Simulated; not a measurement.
# SmCd (P4/mmm): phonon inputs changed, part 2 of 2

Which inputs matter for the phonons of SmCd (P4/mmm), and which break the run?

DFT PBEsol, scalar-relativistic, plane waves, PAW.

So far. Step 2 (Zone-centre response): Before it was imposed, the acoustic sum rule was missed by 8.3e-5 eV/Å². Small misses are needed for a sound result but don't prove that mesh and cutoff are converged. The lowest optical mode is real, 74.7 cm⁻¹.

In doubt: a part-filled 4f shell, where there is one, can sit in one of many states, so energies may not be the lowest and differences between runs may mislead; derivatives with an open 4f shell can jump between states, which bears on forces and vibrations.

### 3. The dispersion

Stability and thermal properties need the whole zone. Linear response on a 2×2×2 q mesh gives force constants as far as a supercell of that size would.

File input.yaml:

```yaml
crystal:
  lattice:
    - [3.7922672252, 0.0, 0.0]
    - [0.0, 3.7922672252, 0.0]
    - [0.0, 0.0, 7.7237984585]
  atoms:
    - { symbol: Sm, position: [0.5, 0.5, 0.25], spin: 6.3 }
    - { symbol: Sm, position: [0.5, 0.5, 0.75], spin: -6.3 }
    - { symbol: Cd, position: [0.0, 0.0, 0.0] }
    - { symbol: Cd, position: [0.0, 0.0, 0.5] }
kpoints:
  mp_grid: { grid: [12, 12, 6] }
hamiltonian:
  xc: pbesol
scf:
  occupations: { method: gaussian, width: 0.15 }
output:
  eigenvalues: true
  populations: true
magnetization:
  spin_polarized: true
phonons:
  method: dfpt
  qmesh: [2, 2, 2]
  temperatures: { t_max: 1000, t_step: 50 }
  qpath:
    path:
      - [[0.0, 0.0, 0.0], [0.0, 0.5, 0.0], [0.5, 0.5, 0.0], [0.0, 0.0, 0.0], [0.0, 0.0, 1.0], [0.0, 0.5, 1.0], [0.5, 0.5, 1.0], [0.0, 0.0, 1.0]]
      - [[0.0, 0.5, 0.0], [0.0, 0.5, 1.0]]
      - [[0.5, 0.5, 0.0], [0.5, 0.5, 1.0]]
    npoints: 10
```

Started as:

```
$ dft run input.yaml --threads 8 --pin off --max-ram 14336MiB --backend cpu --events-out ev --progress --plain --runs-dir out
```

Numbers of over 12 decimals in the logs are rounded to 6 here.

Output:

```text
[...]
Warning: phonons: the dynamical matrix that this run interpolates holds no multipole term above the dipole-dipole one, and a site of this crystal is no centre of inversion, so its interpolated transverse optical and acoustic branches and sound speeds can stay off near Gamma, and the density of states and the thermodynamics with them. What a run solves at a wave vector of phonons.qpoints, Gamma apart, where the deck admits one, is free of this, and under fd what a larger phonons.supercell samples
[...]
Crystal: 4 atoms, lattice volume = 111.078 Å³
Basis set: ecut = 420 eV, 2161 PW (Γ), exchange–correlation on 54×54×108 points (8 copies of the dense FFT grid, shifted against one another)
Bands: 51, of which v1, the nominal top of the filled ones, is band 36 counted from 1 (35 counted from 0)
Symmetry: 16 space group operations
[...]
k-points: 112 of 864
[...]
Starting moments: Σ|m| = 12.6 μB on 2 of 4 sites
[...]
SCF 1 converged in 12 iterations: F = -32659.024546 eV  dr2 = 8.36e-8
[...]
SCF iter   8: F=-32659.024546 eV  HF=-32659.024546 eV  |F-HF|=1.46e-11  |Δ(HF+E_count)|=    0.00e0  Δρ=6.31e-8 (↑6.31e-8 ↓6.31e-8)  dr2=8.96e-12  dr2_m=1.97e-12  M=0.000 μB ∫|m|=11.975 μB  ethr=1.00e-12  ⟨swp⟩=3.3  Hψ=19947  notcnv=0
SCF 2 converged in 8 iterations: F = -32659.024546 eV  dr2 = 8.96e-12
the translation (0, 0, 0.5) carries every atom to within crystal.symmetry.tolerance of an atom of its element with the starting moment reversed, but both spin channels are solved: the run starts from a saved state that isn't shown to keep it, or this solve from the single point that its walk made first
[...]
SCF iter   1: F=—  HF=-32659.024546 eV  |F-HF|=—  |Δ(HF+E_count)|=         —  Δρ=4.18e-7 (↑4.18e-7 ↓4.02e-7)  dr2=5.79e-10  dr2_m=1.01e-10  M=0.000 μB ∫|m|=11.975 μB  β_m=0.30  ethr=5.29e-7  ⟨swp⟩=3.0  Hψ=68877  notcnv=0
eigensolver tolerance schedule: the retry pair's looser diagonalisation over-reported the residual by 657569.04 of it (diagonalisation noise at an unbounded share of the residual, at the tolerance the schedule requests for it); recorded, not acted on — ethr = c·dr2/N_el stays at c = 1.0e-1
[...]
SCF iter   2: F=—  HF=-32659.024546 eV  |F-HF|=—  |Δ(HF+E_count)|=   1.50e-7  Δρ=1.24e-6 (↑1.24e-6 ↓7.58e-7)  dr2=2.35e-9  dr2_m=5.77e-10  M=-0.000 μB ∫|m|=11.975 μB  β_m=0.30  ethr=1.00e-12  ⟨swp⟩=4.1  Hψ=34639  notcnv=0
[...]
SCF iter   8: F=-32659.024546 eV  HF=-32659.024546 eV  |F-HF|=3.64e-12  |Δ(HF+E_count)|=  7.28e-12  Δρ=4.83e-8 (↑4.83e-8 ↓3.92e-8)  dr2=6.68e-12  dr2_m=1.15e-12  M=-0.000 μB ∫|m|=11.975 μB  ethr=1.00e-12  ⟨swp⟩=2.0  Hψ=15246  notcnv=0
SCF 3 converged in 8 iterations: F = -32659.024546 eV  dr2 = 6.68e-12
phonons: the bands overlap, so this run is a metal and interpolates without the dipole-dipole term. If the crystal is really an insulator or semiconductor, its LO-TO splitting is missing
NSCF: frozen V_eff on 112 k-points
WARN: eigensolver did not converge (σ=↑ k=101): 1 band(s) unlocked after 20 sweeps at ethr=1.34e-12 eV (storage-precision floor; scheduled 1.00e-12 eV) (lowest unlocked band 50, counted from 0; max residual 5.00e-4 eV among the unlocked bands, 5.00e-4 eV over every band; other slots of this pass that fall short are told together in one closing line; warning suppressed until the next SCF loop or pass starts)
WARN: eigensolver did not converge in 3 slots of this pass, the one above among them; of largest residual over every band (σ=↑ k=101): 1 band(s) unlocked (lowest unlocked band 50, counted from 0; max residual 5.00e-4 eV among the unlocked bands, 5.00e-4 eV over every band); of lowest unlocked band (σ=↑ k=101): band 50
[...]
DFPT response loops at q = (0, 0, 0) (fractional): preconditioner auto → Kerker (q_TF=auto, 2.538 Å⁻¹) (partly filled bands, converged f_vac=0.000); β = 1.00, the filter's whole step (`scf.mixing.beta` (0.30) is not read by the response loops under this deck's `scf.mixing.preconditioner`; to damp them name `kerker` or `kerker_dos`, under which they read `scf.mixing.beta`, and type it under 1.00, their step now; both keys bind the ground state too); Broyden in place of MSR1
[...]
SCF converged after 8 iterations
Magnetization: 0.0000 μB (36.0000 up, 36.0000 down)
Absolute magnetization: 11.9826 μB (∫|ρ↑−ρ↓|, with the PAW one-centre terms)
[...]
Per-site moments (μB) at R_I (Å): [(5.731184, 1.363075), (-5.731184, 1.363075), (2.6892762695280673e-16, 1.363075), (-2.425675230095279e-16, 1.363075)]
Free energy (F): -32659.024546 eV
[...]
Internal energy: -32658.829988 eV  (E = F + TS)
E sigma→0 (E₀):  -32658.927267 eV
Entropy (-TS):   -0.194558 eV (-48.639 meV/atom)
Fermi energy:    12.570406 eV
[...]
--- Band table (eV; the first three rows and the last of 224) ---
  k-point 0 ↑: bands = [... 32 lower, 12.3201, 12.4393, 12.4977, 12.4977, 12.8416, 13.1488, 13.7282, 14.3593, ... 11 higher]
  k-point 1 ↑: bands = [... 32 lower, 12.3185, 12.4390, 12.4969, 12.4969, 12.8436, 13.1133, 13.7233, 14.4444, ... 11 higher]
  k-point 2 ↑: bands = [... 32 lower, 12.3153, 12.4385, 12.4954, 12.4954, 12.8476, 12.9005, 13.7135, 14.6722, ... 11 higher]
  k-point 111 ↓: bands = [... 32 lower, 12.0961, 12.2726, 12.2726, 12.3468, 12.5828, 12.6771, 12.6771, 14.5223, ... 11 higher]
--- Phonons (Γ-DFPT): 6 representative perturbations + reference (Σ response iterations 19) ---
  ASR residual: 1.280e-4 → 0.000e0 eV/Å²; symmetrization residual: 3.832e-5 eV/Å²
  ASR residual per site (eV/Å²): 1.04e-4 1.04e-4 1.28e-4 1.28e-4
[...]
--- Phonons (arbitrary-q DFPT): 6 irreducible q on the 2×2×2 mesh ---
  q = [0.0000, 0.0000, 0.0000] (star 1, of the zone-centre solve; hermiticity 2.10e-5, symmetrization 2.62e-12): -0.00 -0.00 0.00 74.74 75.34 75.34 85.46 85.46 89.62 108.06 108.06 110.08
  q = [0.0000, 0.0000, -0.5000] (star 1, 6 solved perturbations in 924 linear systems a pass and spin channel, the states on 196 of 864 k-point pairs; hermiticity 1.34e-5, symmetrization 6.85e-12): 44.19 44.19 44.19 44.19 51.96 51.96 101.64 101.64 101.64 101.64 103.15 103.15
  q = [0.0000, -0.5000, 0.0000] (star 2, 9 solved perturbations on 196 of 864 k-point pairs; hermiticity 3.54e-5, symmetrization 2.50e-13): 20.21 20.52 65.89 72.53 74.96 75.46 85.68 85.74 87.52 88.68 106.90 106.91
[...]
sum rule: each row above includes the acoustic sum rule's correction from the zone centre's row sums; it moved no ω² by more than (0.56 cm⁻¹)²
  mesh force constants: q→R imaginary residual 1.75e-17; ASR residual 1.280e-4 → 0.000e0 eV/Å²; symmetrization residual 2.220e-15 eV/Å²
  interpolated dispersion: 93 rows × 12 modes
  density of states and harmonic sums: on the 16×16×8 q-mesh, interpolated from the force constants of a 2×2×2 supercell (no non-analytic term)
  largest difference from the sums on the solved wave vectors: F 8.46e-2 eV, S 1.17e-4 and C_V 3.22e-5 eV/K
  zero-point energy: 0.056202 eV/cell   skipped modes (ω ≤ 0): 3   left out of the sums: 1.22e-4 of the cell's modes: C_V's classical limit lies that fraction below 3 k_B per atom; for a crystal, a wire or a layer, F and S can be off by more, and a phonons.interpolated_qmesh denser along its periods is the remedy for the sampling
--- Löwdin populations: 4 sites ---
  site symbol       q [e]    m [muB]
     0     Sm     16.8284     6.0395
     1     Sm     16.8284    -6.0395
     2     Cd     18.9307     0.0000
     3     Cd     18.9307     0.0000
  spilling = 0.006693 (of n_electrons = 72.000000)
```

Run time: 6.6 min. Hardware: 8 threads of AMD EPYC 9R45, shared host; peak memory 5.8 GiB.

Numbers from this step:

| Property | Result |
| --- | --- |
| site moments | 5.731, -5.731, 2.69e-16, -2.43e-16 μB |
| sum-rule residual before enforcement | 1.28e-4 eV/Å² |
| lowest frequency on the path | 0 cm⁻¹ |
| highest frequency on the path or at a solved wavevector | 110.1 cm⁻¹ |
| mean frequency | 75.6 cm⁻¹ |
| Debye temperature (second moment) | 148 K |
| logarithmic mean frequency | 70.5 cm⁻¹ |
| lowest mode on the q mesh (acoustic modes at Γ apart) | 20.21 cm⁻¹ |
| zero-point energy per atom | 14.05 meV |
| heat capacity at 300 K | 24.64 J/(mol atoms K) |
| vibrational entropy at 300 K | 52.14 J/(mol atoms K) |

Frequencies (cm⁻¹) solved at each irreducible wavevector; negative means imaginary. Frequencies by wavevector, by row:

```
q in reciprocal lattice units  star  mode 1  mode 2  mode 3  mode 4  mode 10  mode 11  mode 12
                        0 0 0     1       0       0       0    74.7    108.1    108.1    110.1
                     0 0 -0.5     1    44.2    44.2    44.2    44.2    101.6    103.2    103.2
                     0 -0.5 0     2    20.2    20.5    65.9    72.5     88.7    106.9    106.9
                  0 -0.5 -0.5     2    39.7    39.7    55.1    55.1    101.1    105.2    105.2
                  -0.5 -0.5 0     1    21.4    21.4    65.7    71.8     94.1    106.4    106.4
               -0.5 -0.5 -0.5     1    49.4    49.4    49.4    49.4    101.8    101.8    101.8
```

Symmetry leaves 6 wavevectors to solve. The lowest mode among them, the acoustic zeros apart, lies at q = (0, -0.5, 0) and is real, 20.2 cm⁻¹.

### 4. Test: a key typed from memory

The change under test: a key typed from memory. Against the base run the input also has no q mesh and a cap on SCF iterations.

input.yaml, the sections that differ from step 3:

```yaml
scf:
  occupations: { method: gaussian, width: 0.15 }
  max_iter: 100
phonons:
  method: dfpt
  tr2_ph: [2, 2, 2]
# crystal, kpoints, hamiltonian, output, magnetization: as in step 3
```

Output:

```text
Error: YAML parse error: error: line 25 column 3: unknown field `tr2_ph`, expected one of method, supercell, amplitude, qpath, qmesh, interpolated_qmesh, qpoints, eigenvectors, temperatures, dr2_threshold, exx_dynamical_matrix_threshold, symmetry_images, mixed_precision, dielectric, raman, dynamical_quadrupoles, non_analytic_term, field_mesh, carrier_screening, isolated, response_accuracy, lo_to_directions, rigid_mot [...]
  --> <input>:25:3
   |
23 | phonons:
24 |   method: dfpt
25 |   tr2_ph: [2, 2, 2]
   |   ^ unknown field `tr2_ph`, expected one of method, supercell, amplitude, qpath, qmesh, interpolated_qmesh, qpoints, eigenvectors, temperatures, dr2_threshold, exx_dynamical_matrix_threshold, symmetry_images, mixed_precision, dielectric, raman, dynamical_quadrupoles, non_analytic_term, field_mesh, carrier_screening, isolated, response_accuracy, lo_to_directions, rigid_motions, displaced_sites, displacement_patterns, masses, electron_phonon_deformation_potentials, third_order, lattice_thermal_conductivity, electrical_resistivity, superconductivity, electron_phonon_force_constants, electron_occupations, carrier_mobility, self_consistent, thermal_expansion, commensurate_couplings
```

Run time: 0.02 s. Hardware: 8 threads; peak memory 0.031 GiB.

The input was rejected at the start.

The program's message: “Error: YAML parse error: error: line 25 column 3: unknown field `tr2_ph`, expected one of method, supercell, amplitude, qpath, qmesh, interpolated_qmesh, qpoints, eigenvectors, temperatures, dr2_thres …”

A key was misspelt on purpose.

### 5. Test: Gaussian smearing 0.3 eV

The change under test: Gaussian smearing 0.3 eV. Smearing changes how the states near the Fermi level or the gap screen a displacement.

input.yaml, the sections that differ from step 4:

```yaml
scf:
  occupations: { method: gaussian, width: 0.3 }
phonons:
  method: dfpt
  qmesh: [2, 2, 2]
  temperatures: { t_max: 1000, t_step: 50 }
  qpath:
    path:
      - [[0.0, 0.0, 0.0], [0.0, 0.5, 0.0], [0.5, 0.5, 0.0], [0.0, 0.0, 0.0], [0.0, 0.0, 1.0], [0.0, 0.5, 1.0], [0.5, 0.5, 1.0], [0.0, 0.0, 1.0]]
      - [[0.0, 0.5, 0.0], [0.0, 0.5, 1.0]]
      - [[0.5, 0.5, 0.0], [0.5, 0.5, 1.0]]
    npoints: 10
# crystal, kpoints, hamiltonian, output, magnetization: as in step 4
```

Output:

```text
[...]
Crystal: 4 atoms, lattice volume = 111.078 Å³
Basis set: ecut = 420 eV, 2161 PW (Γ), exchange–correlation on 54×54×108 points (8 copies of the dense FFT grid, shifted against one another)
Bands: 51, of which v1, the nominal top of the filled ones, is band 36 counted from 1 (35 counted from 0)
Symmetry: 16 space group operations
[...]
k-points: 112 of 864
[...]
Starting moments: Σ|m| = 12.6 μB on 2 of 4 sites
[...]
SCF 1 converged in 11 iterations: F = -32659.302652 eV  dr2 = 1.95e-8
[...]
SCF iter   8: F=-32659.302652 eV  HF=-32659.302652 eV  |F-HF|=7.28e-12  |Δ(HF+E_count)|=    0.00e0  Δρ=5.73e-8 (↑5.73e-8 ↓5.73e-8)  dr2=7.54e-12  dr2_m=1.62e-12  M=0.000 μB ∫|m|=11.945 μB  ethr=1.00e-12  ⟨swp⟩=3.4  Hψ=20170  notcnv=0
SCF 2 converged in 8 iterations: F = -32659.302652 eV  dr2 = 7.54e-12
[...]
SCF iter   6: F=-32659.302652 eV  HF=-32659.302652 eV  |F-HF|=1.82e-11  |Δ(HF+E_count)|=  7.28e-12  Δρ=4.92e-8 (↑4.92e-8 ↓2.83e-8)  dr2=2.62e-12  dr2_m=1.01e-12  M=-0.000 μB ∫|m|=11.945 μB  ethr=1.00e-12  ⟨swp⟩=1.9  Hψ=26549  notcnv=0
SCF 3 converged in 6 iterations: F = -32659.302652 eV  dr2 = 2.62e-12
[...]
SCF converged after 8 iterations
Magnetization: 0.0000 μB (36.0000 up, 36.0000 down)
Absolute magnetization: 11.9521 μB (∫|ρ↑−ρ↓|, with the PAW one-centre terms)
[...]
Per-site moments (μB) at R_I (Å): [(5.723598, 1.363075), (-5.723598, 1.363075), (5.334459460503532e-16, 1.363075), (-5.070810930676316e-16, 1.363075)]
Free energy (F): -32659.302652 eV
[...]
Internal energy: -32658.593368 eV  (E = F + TS)
E sigma→0 (E₀):  -32658.948010 eV
Entropy (-TS):   -0.709285 eV (-177.321 meV/atom)
Fermi energy:    12.578709 eV
[...]
--- Band table (eV; the first three rows and the last of 224) ---
  k-point 0 ↑: bands = [... 32 lower, 12.3220, 12.3533, 12.4112, 12.4112, 12.8423, 13.1404, 13.7171, 14.3572, ... 11 higher]
  k-point 1 ↑: bands = [... 32 lower, 12.3206, 12.3530, 12.4102, 12.4102, 12.8443, 13.1054, 13.7122, 14.4418, ... 11 higher]
  k-point 2 ↑: bands = [... 32 lower, 12.3177, 12.3526, 12.4085, 12.4085, 12.8484, 12.8936, 13.7023, 14.6674, ... 11 higher]
  k-point 111 ↓: bands = [... 32 lower, 12.1485, 12.2754, 12.2754, 12.3396, 12.4939, 12.6016, 12.6016, 14.5128, ... 11 higher]
[...]
ASR residual: 8.573e-5 → 0.000e0 eV/Å²; symmetrization residual: 2.849e-5 eV/Å²
  ASR residual per site (eV/Å²): 8.57e-5 8.32e-5 5.85e-5 5.85e-5
[...]
--- Phonons (arbitrary-q DFPT): 6 irreducible q on the 2×2×2 mesh ---
[...]
interpolated dispersion: 93 rows × 12 modes
[...]
--- Löwdin populations: 4 sites ---
  site symbol       q [e]    m [muB]
     0     Sm     16.8290     6.0152
     1     Sm     16.8290    -6.0152
     2     Cd     18.9301    -0.0000
     3     Cd     18.9301    -0.0000
  spilling = 0.006691 (of n_electrons = 72.000000)
```

The job ended after 6.7 min (8 threads; peak memory 5.9 GiB; 49 min of CPU time).

This step gave:

* absolute magnetization: 11.95 μB
* site moments: 5.724, -5.724, 5.33e-16, -5.07e-16 μB
* sum-rule residual before enforcement: 8.57e-5 eV/Å²
* highest frequency on the path or at a solved wavevector: 109.7 cm⁻¹
* mean frequency: 75 cm⁻¹
* Debye temperature (second moment): 147 K
* logarithmic mean frequency: 69.8 cm⁻¹
* highest optical mode at the zone centre (no LO-TO term): 109.7 cm⁻¹
* lowest optical zone-centre mode: 74.25 cm⁻¹
* lowest mode on the q mesh (acoustic modes at Γ apart): 16.16 cm⁻¹
* zero-point energy per atom: 13.94 meV
* vibrational entropy at 300 K: 52.40 J/(mol atoms K)

Frequencies (cm⁻¹) solved at each irreducible wavevector; negative means imaginary. Frequencies by wavevector, by row:

```
q in reciprocal lattice units  star  mode 1  mode 2  mode 3  mode 4  mode 10  mode 11  mode 12
                        0 0 0     1       0       0       0    74.2    107.9    107.9    109.7
                     0 0 -0.5     1      44      44      44      44    101.5    102.9    102.9
                     0 -0.5 0     2    16.2    16.4    64.1      73       89    105.5    106.4
                  0 -0.5 -0.5     2    38.9    38.9    54.9    54.9    100.6    105.4    105.4
                  -0.5 -0.5 0     1    18.5    18.5    62.9    71.8       93    105.1    105.1
               -0.5 -0.5 -0.5     1    48.4    48.4    48.4    48.4    100.9    100.9    100.9
```

Patterns of degenerate modes are one choice out of their space. Modes at Γ, with each element's share of the kinetic energy:

```
mode  frequency (cm⁻¹)  Sm %  Cd %
   1               0.0    57    43
   2               0.0    57    43
   3               0.0    57    43
   4              74.2     0   100
   5              74.8   100     0
   6              74.8   100     0
   7              85.4     0   100
   8              85.4     0   100
   9              89.6   100     0
  10             107.9    43    57
  11             107.9    43    57
  12             109.7    43    57
```

With Gaussian smearing 0.3 eV the modes on the same q mesh, paired by rank, move by up to 4.1 cm⁻¹.

### 6. Summary of results

```json
{
 "highest optical mode at the zone centre (no LO-TO term), base": "110 cm⁻¹",
 "lowest optical zone-centre mode, base": "74.7 cm⁻¹",
 "highest optical mode at the zone centre (no LO-TO term), Gaussian smearing 0.3 eV": "110 cm⁻¹",
 "lowest optical zone-centre mode, Gaussian smearing 0.3 eV": "74.2 cm⁻¹"
}
```

What this shows: With a key typed from memory the run was refused at the start: a misspelt key. With Gaussian smearing 0.3 eV the modes on the same q mesh, paired by rank, move by up to 4.1 cm⁻¹. The q mesh stands for a supercell only 7.6 Å across, so branches between the solved wavevectors are rough. The magnetic order is imposed (antiferromagnetic, q = (0, 0, 0.5), in the reciprocal basis of the primitive cell) and the runs use its cell of 4 atoms, a multiple of the chemical cell, so that Γ here also holds zone-boundary modes of the chemical cell; it can lower the symmetry of the database entry. The magnetic state is the one that the run reached from its starting moments; a lower one was not ruled out. With no gap, or one that is small against the smearing, the frequencies hang on the k mesh and the smearing, most of all near Kohn anomalies. The 4f shell is treated without a U, so valence and screening may be off. Spin-orbit coupling is left out, which can matter for the heavy elements here. A phonon run warned that its eigensolver left some bands unconverged in a pass. These are harmonic frequencies at zero temperature: anharmonic shifts, linewidths and thermal expansion are left out.

[Logs are printed without paths, hosts, clocks, repeated set-up lines and the standing remarks that a program may print on its own settings, such as how far it seeks lower states.]

[Hosts, paths, dates, database ids (printed as entryN), source tags and the programs' standing remarks are cut or masked in the printed files.]
